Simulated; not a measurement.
**Cs2S (Pnma): Ni_Cs, q = 0**

Wanted: the geometry of Ni_Cs at charge 0 in Cs2S (Pnma), and the states that it brings. We take a cell of 96 host atoms with 1 Cs taken out and 1 Ni put in.

Program: an electronic-structure code. Level of theory: plane-wave PAW DFT, LDA+U (3 eV); relaxation and single points of a defect supercell. Results are calculated unless marked as measured.

### 1. The starting structure

The cell holds 96 atoms: 63 Cs, 1 Ni and 32 S. Cell: a = 16.486 Å, b = 13.249 Å, c = 20.216 Å, α = 90.0°, β = 90.0°, γ = 51.5°. It derives from Cs2S (space group Pnma). Nearest the centre at fractional (0.452, 0.625, 0.338): Ni4 at 0.00 Å, S67 at 3.39 Å, S17 at 3.48 Å, S18 at 3.48 Å, S69 at 3.86 Å, S22 at 3.86 Å, Cs14 at 3.87 Å, Cs61 at 3.87 Å.

The host's dielectric constants go in as inputs: (4.33, 4.30, 4.49) for the electrons alone, (10.42, 9.76, 9.45) with the ions, computed on the host (DFPT, PBEsol, on the LDA cell), and a cell off the functional's own equilibrium shifts the ionic part.

The cell's shortest repeat is 13.2 Å.

The total moment is held at 1 μB.

### 2. Relaxing the atoms, LDA+U (3 eV)

Random displacements of about 0.05 Å break the site symmetry at the start, so that the relaxation can reach a distorted minimum if there is one. Forces are taken at the zone centre alone. The electron count is odd, so at least one spin is unpaired; this run locks the moment at 1 μB.

Contents of q0_M1.relax_smeared/input.yaml:

```yaml
crystal:
  lattice:
    - [16.48564193, 0.0, 0.0]
    - [8.24282096, 10.37257775, 0.0]
    - [0.0, 0.0, 20.21606517]
  atoms:
    - { symbol: Cs, position: [0.04777387, 0.375, 0.16241268] }
    - { symbol: Cs, position: [0.29777387, 0.875, 0.16241268] }
    - { symbol: Cs, position: [0.20222613, 0.125, 0.33758732] }
    - { symbol: Ni, position: [0.45222613, 0.625, 0.33758732], spin: 1.0 }
[... 2 atom lines left out ...]
    - { symbol: Cs, position: [0.20222613, 0.625, 0.41241268] }
    - { symbol: Cs, position: [0.45222613, 0.125, 0.41241268] }
    - { symbol: Cs, position: [0.23930772, 0.875, 0.46383945] }
    - { symbol: Cs, position: [0.48930772, 0.375, 0.46383945] }
[... 2 atom lines left out ...]
    - { symbol: Cs, position: [0.23930772, 0.375, 0.28616055] }
    - { symbol: Cs, position: [0.48930772, 0.875, 0.28616055] }
    - { symbol: Cs, position: [0.01069228, 0.125, 0.21383945] }
    - { symbol: Cs, position: [0.26069228, 0.625, 0.21383945] }
    - { symbol: S, position: [0.19144465, 0.875, 0.30619602] }
    - { symbol: S, position: [0.44144465, 0.375, 0.30619602] }
    - { symbol: S, position: [0.05855535, 0.625, 0.19380398] }
    - { symbol: S, position: [0.30855535, 0.125, 0.19380398] }
    - { symbol: S, position: [0.19144465, 0.375, 0.44380398] }
    - { symbol: S, position: [0.44144465, 0.875, 0.44380398] }
[... 1 atom line left out ...]
    - { symbol: S, position: [0.30855535, 0.625, 0.05619602] }
[... 1 atom line left out ...]
    - { symbol: Cs, position: [0.29777387, 0.875, 0.66241268] }
[... 9 atom lines left out ...]
    - { symbol: Cs, position: [0.26069228, 0.125, 0.53616055] }
[... 10 atom lines left out ...]
    - { symbol: S, position: [0.05855535, 0.125, 0.55619602] }
    - { symbol: S, position: [0.30855535, 0.625, 0.55619602] }
    - { symbol: Cs, position: [0.54777387, 0.375, 0.16241268] }
[... 1 atom line left out ...]
    - { symbol: Cs, position: [0.70222613, 0.125, 0.33758732] }
[... 1 atom line left out ...]
    - { symbol: Cs, position: [0.54777387, 0.875, 0.08758732] }
    - { symbol: Cs, position: [0.79777387, 0.375, 0.08758732] }
    - { symbol: Cs, position: [0.70222613, 0.625, 0.41241268] }
    - { symbol: Cs, position: [0.95222613, 0.125, 0.41241268] }
[... 2 atom lines left out ...]
    - { symbol: Cs, position: [0.51069228, 0.625, 0.03616055] }
[... 1 atom line left out ...]
    - { symbol: Cs, position: [0.73930772, 0.375, 0.28616055] }
    - { symbol: Cs, position: [0.98930772, 0.875, 0.28616055] }
    - { symbol: Cs, position: [0.51069228, 0.125, 0.21383945] }
    - { symbol: Cs, position: [0.76069228, 0.625, 0.21383945] }
    - { symbol: S, position: [0.69144465, 0.875, 0.30619602] }
    - { symbol: S, position: [0.94144465, 0.375, 0.30619602] }
    - { symbol: S, position: [0.55855535, 0.625, 0.19380398] }
    - { symbol: S, position: [0.80855535, 0.125, 0.19380398] }
    - { symbol: S, position: [0.69144465, 0.375, 0.44380398] }
    - { symbol: S, position: [0.94144465, 0.875, 0.44380398] }
[... 2 atom lines left out ...]
    - { symbol: Cs, position: [0.54777387, 0.375, 0.66241268] }
[... 3 atom lines left out ...]
    - { symbol: Cs, position: [0.54777387, 0.875, 0.58758732] }
    - { symbol: Cs, position: [0.79777387, 0.375, 0.58758732] }
[... 4 atom lines left out ...]
    - { symbol: Cs, position: [0.51069228, 0.625, 0.53616055] }
    - { symbol: Cs, position: [0.76069228, 0.125, 0.53616055] }
[... 10 atom lines left out ...]
    - { symbol: S, position: [0.55855535, 0.125, 0.55619602] }
    - { symbol: S, position: [0.80855535, 0.625, 0.55619602] }
  host:
    repeats: [2, 1, 2]
    atoms:
      - { symbol: Cs, position: [0.09554775, 0.375, 0.32482536] }
      - { symbol: Cs, position: [0.59554775, 0.875, 0.32482536] }
      # ... 22 more atoms of the perfect host
basis:
  ecutwfc: 420
  xc_grid: 2
hamiltonian:
  xc: lda
  hubbard: { sites: [{ species: Ni, l: d, u_eff: 3.0 }] }
kpoints:
  mp_grid: { grid: [1, 1, 1] }
magnetization:
  spin_polarized: true
  initial_magnetization: 1
  spin_locking: { lock_magnetization: hard }
scf:
  occupations: { method: fermi_dirac, width: 0.01 }
  max_iter: 100
output:
  forces: true
  charged_corrections:
    epsilon: [4.33, 4.3, 4.49]
    static_epsilon: [10.42, 9.76, 9.45]
    defect_position: [0.452226, 0.625, 0.337587]
relax:
  f_tol: 0.01
  max_steps: 80
  random_displacement: { amplitude: 0.05, seed: 7 }
checkpoint:
  write: "../q0_M1.relax_smeared.run"
  compress: false
  write_wavefunctions: true
  write_every: 100000
```

Command:

```sh
$ dft run input.yaml --threads 4 --pin off --max-ram 15073MiB --backend cpu --events-out ev --progress --plain --runs-dir out
```

Numbers of over 12 decimals in the logs are rounded to 6 here.

The log of the run:

```text
[... repeated set-up lines and file paths are left out, and long positions are rounded to six places ...]
Cs: projections on atomic orbitals take those of the free atom [Kr 4d10] 5s2 5p6 6s1, of charge +0.00 (hamiltonian.pseudopotentials.projection_atoms); the dataset's partial waves leave at most 8.5e-6 of an orbital's norm unspanned inside its sphere
Ni: projections on atomic orbitals take those of the free atom [Ne] 3s2 3p6 3d8 4s2, of charge +0.00 (hamiltonian.pseudopotentials.projection_atoms); the dataset's partial waves leave at most 1.6e-6 of an orbital's norm unspanned inside its sphere
S: projections on atomic orbitals take those of the free atom [Ne] 3s2 3p4, of charge +0.00 (hamiltonian.pseudopotentials.projection_atoms); the dataset's partial waves leave at most 1.6e-7 of an orbital's norm unspanned inside its sphere
Engine: dft, aarch64-unknown-linux-gnu
Pseudopotentials: kind: paw
Pseudopotential: Cs, paw, valence charge 9, recommended cutoff 420 eV (normal), Cs.paw
Pseudopotential: Ni, paw, valence charge 18, recommended cutoff 420 eV (normal), Ni.paw
Pseudopotential: S, paw, valence charge 6, recommended cutoff 420 eV (normal), S.paw
Functional definition: SPW92
  exchange = slater_x
  correlation = pw_c
Crystal: 96 atoms, lattice volume = 3456.919 Å³
Basis set: ecut = 420 eV, 67587 PW (Γ), exchange–correlation on 240×180×288 points (8 copies of the dense FFT grid, shifted against one another)
Bands: 485, of which v1, the nominal top of the filled ones, is band 389 counted from 1 (388 counted from 0)
Symmetry: 1 space group operations
k-points: 1
Non-local potential: Cs, projectors of the file, l = 0: 3, l = 1: 2, l = 2: 2, l = 3: 2
Non-local potential: Ni, projectors of the file, l = 0: 3, l = 1: 2, l = 2: 3, l = 3: 1
Non-local potential: S, projectors of the file, l = 0: 2, l = 1: 2, l = 2: 2
PAW form: soft (Blöchl's): semilocal exchange-correlation on the pseudo side does not see the compensation charge
PAW frozen core: Cs, regenerated for the run's functional, and the local potential with it (the file was generated under x = pbe(κ = 0.804, μ = 0.219515), c = pbe(β = 0.066725))
PAW frozen core: Ni, regenerated for the run's functional, and the local potential with it (the file was generated under x = pbe(κ = 0.804, μ = 0.219515), c = pbe(β = 0.066725))
PAW frozen core: S, regenerated for the run's functional, and the local potential with it (the file was generated under x = pbe(κ = 0.804, μ = 0.219515), c = pbe(β = 0.066725))
PAW one-centre angular grid: Cs, 194 points (default); XC on 64 Gauss nodes
PAW one-centre angular grid: Ni, 590 points (default); XC on 64 Gauss nodes
PAW one-centre angular grid: S, 110 points (default); XC on 64 Gauss nodes
Initial density: superposition of atomic densities (chi_scale 0.1, normalization cell, long waves kept (reshape's long-wave potential 0.47 eV rms))
Starting moments: Σ|m| = 1 μB on 1 of 96 sites
Initial wavefunctions: pseudopotential atomic-orbital guess
Functional: x = slater, c = lda
SCF iter   1: F=—  HF=-380533.146116 eV  |F-HF|=—  |Δ(HF+E_count)|=         —  Δρ=7.64e-2 (↑7.64e-2 ↓6.11e-2)  dr2=1.12e3  dr2_m=1.89e0  M=1.000 μB ∫|m|=1.036 μB  β_m=0.30  ethr=3.10e-3  ⟨swp⟩=11.0  Hψ=4968  notcnv=0  defer=58
preconditioner: auto → Kerker (q_TF=auto, 2.127 Å⁻¹)  [metal: Δε(μ)=0.011 eV  Ē_g=9.664 eV  σ=0.010 eV  W_gap=0.27  n_scr=562 (ndim 8)  ℏωp=16.0 eV  f_vac=0.000  D(μ)=127.82/eV (n_scr^D=1002)]
spin=Collinear: Kerker preconditioning applied to the charge; magnetization (m = ρ↑ − ρ↓) channel mixes plain (no charge-response kernel on spin).
SCF iter   2: F=—  HF=-380573.198428 eV  |F-HF|=—  |Δ(HF+E_count)|=    4.01e1  Δρ=5.35e-2 (↑4.29e-2 ↓5.35e-2)  dr2=2.04e2  dr2_m=9.71e-1  M=1.000 μB ∫|m|=1.030 μB  β_m=0.25  ethr=3.10e-3  ⟨swp⟩=4.0  Hψ=3572  notcnv=0  defer=126
SCF iter   3: F=—  HF=-380525.924409 eV  |F-HF|=—  |Δ(HF+E_count)|=    4.73e1  Δρ=3.57e-2 (↑2.68e-2 ↓3.57e-2)  dr2=9.66e1  dr2_m=6.91e-1  M=1.000 μB ∫|m|=1.024 μB  β_m=0.47  ethr=3.10e-3  ⟨swp⟩=4.0  Hψ=3148  notcnv=0  defer=104
SCF iter   4: F=—  HF=-380507.202324 eV  |F-HF|=—  |Δ(HF+E_count)|=    1.87e1  Δρ=1.00e-2 (↑8.64e-3 ↓1.00e-2)  dr2=1.52e1  dr2_m=5.82e-2  M=1.000 μB ∫|m|=1.060 μB  β_m=0.70  ethr=3.10e-3  ⟨swp⟩=4.0  Hψ=2318  notcnv=0  defer=141
SCF iter   5: F=—  HF=-380519.407801 eV  |F-HF|=—  |Δ(HF+E_count)|=    1.22e1  Δρ=7.42e-2 (↑7.42e-2 ↓6.86e-2)  dr2=9.71e2  dr2_m=3.34e-1  M=1.000 μB ∫|m|=1.072 μB  β_m=0.55  ethr=1.96e-3  ⟨swp⟩=4.5  Hψ=1964  notcnv=0  defer=164  recentre
SCF iter   6: F=—  HF=-380506.092180 eV  |F-HF|=—  |Δ(HF+E_count)|=    1.33e1  Δρ=1.31e-2 (↑2.02e-3 ↓1.31e-2)  dr2=5.83e0  dr2_m=1.57e0  M=1.000 μB ∫|m|=1.213 μB  β_m=0.78  ethr=1.96e-3  ⟨swp⟩=3.5  Hψ=1246  notcnv=0  defer=138
SCF iter   7: F=—  HF=-380506.431932 eV  |F-HF|=—  |Δ(HF+E_count)|=   3.40e-1  Δρ=5.22e-3 (↑2.00e-3 ↓5.22e-3)  dr2=2.27e0  dr2_m=3.50e-1  M=1.000 μB ∫|m|=1.178 μB  β_m=0.89  ethr=7.50e-4  ⟨swp⟩=3.0  Hψ=1901  notcnv=0  defer=138
SCF iter   8: F=—  HF=-380506.288396 eV  |F-HF|=—  |Δ(HF+E_count)|=   1.44e-1  Δρ=1.94e-3 (↑1.24e-3 ↓1.94e-3)  dr2=1.10e0  dr2_m=5.36e-2  M=1.000 μB ∫|m|=1.188 μB  β_m=0.82  ethr=2.93e-4  ⟨swp⟩=3.5  Hψ=1912  notcnv=0  defer=183
SCF iter   9: F=—  HF=-380506.354169 eV  |F-HF|=—  |Δ(HF+E_count)|=   6.58e-2  Δρ=4.14e-3 (↑4.14e-3 ↓2.40e-3)  dr2=1.94e0  dr2_m=1.10e-1  M=1.000 μB ∫|m|=1.255 μB  β_m=0.91  ethr=1.41e-4  ⟨swp⟩=4.0  Hψ=2309  notcnv=0  defer=183
SCF iter  10: F=—  HF=-380506.894322 eV  |F-HF|=—  |Δ(HF+E_count)|=   5.40e-1  Δρ=1.50e-2 (↑5.32e-3 ↓1.50e-2)  dr2=1.40e1  dr2_m=8.39e-1  M=1.000 μB ∫|m|=2.207 μB  β_m=0.96  ethr=1.41e-4  ⟨swp⟩=3.5  Hψ=1918  notcnv=0  defer=183  recentre
SCF iter  11: F=—  HF=-380507.228609 eV  |F-HF|=—  |Δ(HF+E_count)|=   3.34e-1  Δρ=1.76e-2 (↑5.82e-3 ↓1.76e-2)  dr2=1.86e1  dr2_m=1.21e0  M=1.000 μB ∫|m|=2.549 μB  β_m=0.95  ethr=1.41e-4  ⟨swp⟩=3.0  Hψ=1517  notcnv=0  defer=183
SCF iter  12: F=—  HF=-380507.285018 eV  |F-HF|=—  |Δ(HF+E_count)|=   5.64e-2  Δρ=1.63e-2 (↑5.85e-3 ↓1.63e-2)  dr2=1.81e1  dr2_m=9.52e-1  M=1.000 μB ∫|m|=2.575 μB  β_m=0.15  ethr=1.41e-4  ⟨swp⟩=3.5  Hψ=1577  notcnv=0  defer=183
SCF iter  13: F=—  HF=-380506.323889 eV  |F-HF|=—  |Δ(HF+E_count)|=   9.61e-1  Δρ=2.22e-3 (↑1.96e-3 ↓2.22e-3)  dr2=1.49e0  dr2_m=9.91e-2  M=1.000 μB ∫|m|=1.207 μB  β_m=0.22  ethr=1.41e-4  ⟨swp⟩=4.0  Hψ=1871  notcnv=0  defer=183
SCF iter  14: F=—  HF=-380506.340463 eV  |F-HF|=—  |Δ(HF+E_count)|=   1.66e-2  Δρ=9.84e-4 (↑7.75e-4 ↓9.84e-4)  dr2=1.21e0  dr2_m=4.17e-3  M=1.000 μB ∫|m|=1.163 μB  β_m=0.77  ethr=1.41e-4  ⟨swp⟩=4.0  Hψ=1612  notcnv=0  defer=183
[...]
relax step  12: F+E_penalty+E_count = -380509.43180643 eV  Δ(F+E_penalty+E_count) = -7.697e-2 eV  max|allowed force component| = 6.012e-2 eV/Å  Δτ_max = 0.2000 Å  (18 SCF iters, dr2 threshold 2.27e-6 eV, accepted)
relax step  13: F+E_penalty+E_count = -380509.42815980 eV  Δ(F+E_penalty+E_count) = +3.647e-3 eV  max|allowed force component| = 7.451e-2 eV/Å  Δτ_max = 0.0758 Å  (12 SCF iters, dr2 threshold 4.41e-7 eV, rejected (line search))
relax step  14: F+E_penalty+E_count = -380509.43985671 eV  Δ(F+E_penalty+E_count) = -8.050e-3 eV  max|allowed force component| = 6.082e-2 eV/Å  Δτ_max = 0.0361 Å  (17 SCF iters, accepted)
relax step  15: F+E_penalty+E_count = -380509.44069596 eV  Δ(F+E_penalty+E_count) = -8.392e-4 eV  max|allowed force component| = 5.393e-3 eV/Å  Δτ_max = 0.0181 Å  (12 SCF iters, dr2 threshold 7.19e-7 eV, accepted)
iter 1 solved again at ethr=3.32e-11 eV; its pass at ethr=3.10e-3 eV (dr2=2.58e-7 eV) is discarded
SCF iter   1: F=—  HF=-380509.440696 eV  |F-HF|=—  |Δ(HF+E_count)|=         —  Δρ=2.44e-6 (↑1.22e-6 ↓2.44e-6)  dr2=2.58e-7  dr2_m=2.78e-8  M=1.000 μB ∫|m|=1.181 μB  β_m=0.30  ethr=3.32e-11  ⟨swp⟩=1.0  Hψ=2692  notcnv=0  defer=182
iter 2 did not close the SCF: its close was put off for a magnetic moment that had not settled (scf_convergence_deferred on its scf_iter line)
SCF iter   2: F=-380509.440696 eV  HF=-380509.440696 eV  |F-HF|=2.50e-8  |Δ(HF+E_count)|=   3.26e-9  Δρ=1.87e-6 (↑6.64e-7 ↓1.87e-6)  dr2=7.36e-8  dr2_m=2.42e-8  M=1.000 μB ∫|m|=1.181 μB  β_m=0.31  ethr=1.29e-11  ⟨swp⟩=2.5  Hψ=3319  notcnv=0
iter 3 did not close the SCF: its close was put off for a magnetic moment that had not settled (scf_convergence_deferred on its scf_iter line)
SCF iter   3: F=-380509.440696 eV  HF=-380509.440696 eV  |F-HF|=2.58e-8  |Δ(HF+E_count)|=   1.14e-8  Δρ=1.65e-6 (↑2.58e-7 ↓1.65e-6)  dr2=2.54e-8  dr2_m=2.26e-8  M=1.000 μB ∫|m|=1.181 μB  β_m=0.65  ethr=9.48e-12  ⟨swp⟩=2.0  Hψ=3228  notcnv=0
iter 4 did not close the SCF: its close was put off for a magnetic moment that had not settled (scf_convergence_deferred on its scf_iter line)
SCF iter   4: F=-380509.440696 eV  HF=-380509.440696 eV  |F-HF|=1.69e-8  |Δ(HF+E_count)|=   7.72e-8  Δρ=1.48e-6 (↑2.05e-7 ↓1.48e-6)  dr2=2.45e-8  dr2_m=1.85e-8  M=1.000 μB ∫|m|=1.181 μB  β_m=0.83  ethr=3.27e-12  ⟨swp⟩=1.5  Hψ=2644  notcnv=0
iter 5 did not close the SCF: its close was put off for a magnetic moment that had not settled (scf_convergence_deferred on its scf_iter line)
SCF iter   5: F=-380509.440697 eV  HF=-380509.440697 eV  |F-HF|=1.57e-9  |Δ(HF+E_count)|=   2.92e-7  Δρ=8.60e-7 (↑2.23e-7 ↓8.60e-7)  dr2=1.27e-8  dr2_m=5.89e-9  M=1.000 μB ∫|m|=1.181 μB  β_m=0.91  ethr=3.15e-12  ⟨swp⟩=1.5  Hψ=3422  notcnv=0
SCF iter   6: F=-380509.440697 eV  HF=-380509.440697 eV  |F-HF|=7.10e-9  |Δ(HF+E_count)|=   3.00e-8  Δρ=7.57e-7 (↑9.57e-8 ↓7.57e-7)  dr2=4.82e-9  dr2_m=4.83e-9  M=1.000 μB ∫|m|=1.181 μB  ethr=1.64e-12  ⟨swp⟩=1.0  Hψ=3318  notcnv=0
SCF 16 converged in 6 iterations: F = -380509.440697 eV  dr2 = 4.82e-9
relax step  16: F+E_penalty+E_count = -380509.44069657 eV  Δ(F+E_penalty+E_count) = -6.110e-7 eV  max|allowed force component| = 5.491e-3 eV/Å  Δτ_max = 0.0000 Å  (6 SCF iters, accepted)
NSCF: frozen V_eff on 1 k-points
the band table was solved once a step of the walk had ended and its energy, with any forces and stress, was formed, with the checks that follow a solve (3099 applications of the Hamiltonian). They found nothing against the state; [...]
SCF converged after 6 iterations
Stability checked in part: among states of this total moment the steps that led to this state did not find it unstable. No probe was made; neither looks for a lower state of another moment (fixed_total_moment; see scf.lower_state_search)
Magnetization: 1.0000 μB (389.0000 up, 388.0000 down)
Absolute magnetization: 1.1761 μB (∫|ρ↑−ρ↓|, with the PAW one-centre terms)
Spin contamination: 0.0046 ħ² per cell (⟨S²⟩ above its minimum at these occupations)
Per-site moments (μB) at R_I (Å): [(-9.779095075126871e-6, 1.390395), (0.000296323, 1.303885), (7.328047056668728e-6, 1.397197), [... 93 left out ...]
Free energy (F): -380509.440697 eV
Harris-Foulkes:  -380509.440697 eV  (|F-HF|=7.10e-9)
Internal energy: -380509.440697 eV  (E = F + TS)
E sigma→0 (E₀):  -380509.440697 eV
Fermi energy:    6.559110 (↑ 6.800699, ↓ 6.559110) eV
--- Per-component energies (eV) ---
  E_band       = -2669.055982
  E_kinetic    = 12791.118726
  E_local      = -22910.984249  (includes V_loc(G=0)·N_el)
  E_nonlocal   = 3644.812428
  E_hartree    = 8495.637200
  E_xc         = -14131.934367
  E_vxc        = -10999.661877  (∫ρ·V_xc dr)
  E_hubbard    = 0.687682  (on-site DFT+U / exact-exchange correction)
  E_vhub       = -11.912735  (the Hubbard potential's part of the band-sum identity)
  E_paw        = -328655.842960  (= ΣΔE_a)
  E_vpaw       = -2173.700378  (= ΣTr[D̂ρ^β])
  E_aug_tail   = 0.000421  (compensation charges beyond the density's cutoff)
  E_ewald      = -39765.317063
  E_core_change = 22.381485  (= ΣΔE_core)
  E_smearing   = -0.000000  (= −TS)
  E_closure    = -0.000000  (closes the sum)
  Σ components = -380509.440697   (vs F -380509.440697, Δ=0.00e0)
--- Forces (eV/Å), atoms counted from 1 ---
  atom   1  Cs    -0.00084715     0.00102243     0.00001331
  atom   2  Cs     0.00191471    -0.00392600    -0.00130193
  [... 1 atom left out ...]
  atom   4  Ni    -0.00093887    -0.00005948    -0.00006936
  [... 4 atoms left out ...]
  atom   9  Cs     0.00063662    -0.00111556    -0.00221126
  atom  10  Cs     0.00145663     0.00055056    -0.00108063
  [... 3 atoms left out ...]
  atom  14  Cs    -0.00016301    -0.00115670    -0.00172285
  [... 2 atoms left out ...]
  atom  17  S      0.00182519    -0.00026700     0.00140776
  atom  18  S     -0.00027335     0.00098483     0.00115179
  [... 3 atoms left out ...]
  atom  22  S     -0.00061511     0.00019440     0.00313623
  [... 38 atoms left out ...]
  atom  61  Cs    -0.00021473    -0.00094481    -0.00064366
  [... 5 atoms left out ...]
  atom  67  S     -0.00448994     0.00549067     0.00274866
  [... 1 atom left out ...]
  atom  69  S      0.00004936    -0.00056230     0.00193401
  [... 27 atoms left out ...]
  max |Σ_I F_I| component: 5.25e-6 eV/Å
--- Band table (eV) ---
  k-point 0 ↑: bands = ["-95.4201", "-56.8995", "-56.6583", "-55.2118", [... 477 left out ...] "10.2885", "10.3209", "10.3795", "10.4273"]
  k-point 0 ↓: bands = ["-94.4475", "-55.7077", "-55.4937", "-54.7596", [... 477 left out ...] "10.2897", "10.3281", "10.3815", "10.4320"]
Occupation matrices written to <dir>
--- The result so far, ahead of a search for a lower minimum behind the relaxation; the run's own can be another ---
--- Relaxed structure (16 steps of the walk, 15 accepted, 0 SCFs on fresh bases) ---
  F+E_penalty+E_count = -380509.44069657 eV   max|allowed force component| = 5.491e-3 eV/Å
  atoms:
    - { symbol: Cs, position: [0.037204, 0.387066, 0.164205] }
    - { symbol: Cs, position: [0.285894, 0.895196, 0.141898] }
    [... 1 atom left out ...]
    - { symbol: Ni, position: [0.382286, 0.727380, 0.272014] }
    [... 4 atoms left out ...]
    - { symbol: Cs, position: [0.263203, 0.859666, 0.456973] }
    - { symbol: Cs, position: [0.505155, 0.384299, 0.454047] }
    [... 3 atoms left out ...]
    - { symbol: Cs, position: [0.472851, 0.885829, 0.298374] }
    [... 2 atoms left out ...]
    - { symbol: S, position: [0.221891, 0.857525, 0.297005] }
    - { symbol: S, position: [0.448383, 0.348165, 0.305478] }
    [... 3 atoms left out ...]
    - { symbol: S, position: [0.447343, 0.889027, 0.457948] }
    [... 38 atoms left out ...]
    - { symbol: Cs, position: [0.715399, 0.382875, 0.298522] }
    [... 5 atoms left out ...]
    - { symbol: S, position: [0.519249, 0.637927, 0.214633] }
    [... 1 atom left out ...]
    - { symbol: S, position: [0.716621, 0.361835, 0.457767] }
    [... 123 atoms left out ...]
```

It took 61 min on 4 threads of Arm Neoverse V1, shared host; peak memory 8 GiB.

(Part 1 of 2 ends here.)

[Logs are printed without paths, hosts, clocks, repeated set-up lines and the standing remarks that a program may print on its own settings, such as how far it seeks lower states.]

[Hosts, paths, dates, database ids (printed as entryN), source tags and the programs' standing remarks are cut or masked in the printed files.]

[A defect's name tells the site on which it was built; relaxed atoms can leave that site.]

[For some hosts the program warned that the k-mesh of the response run may be too coarse for force constants and the static dielectric constant; such warnings are not shown here.]
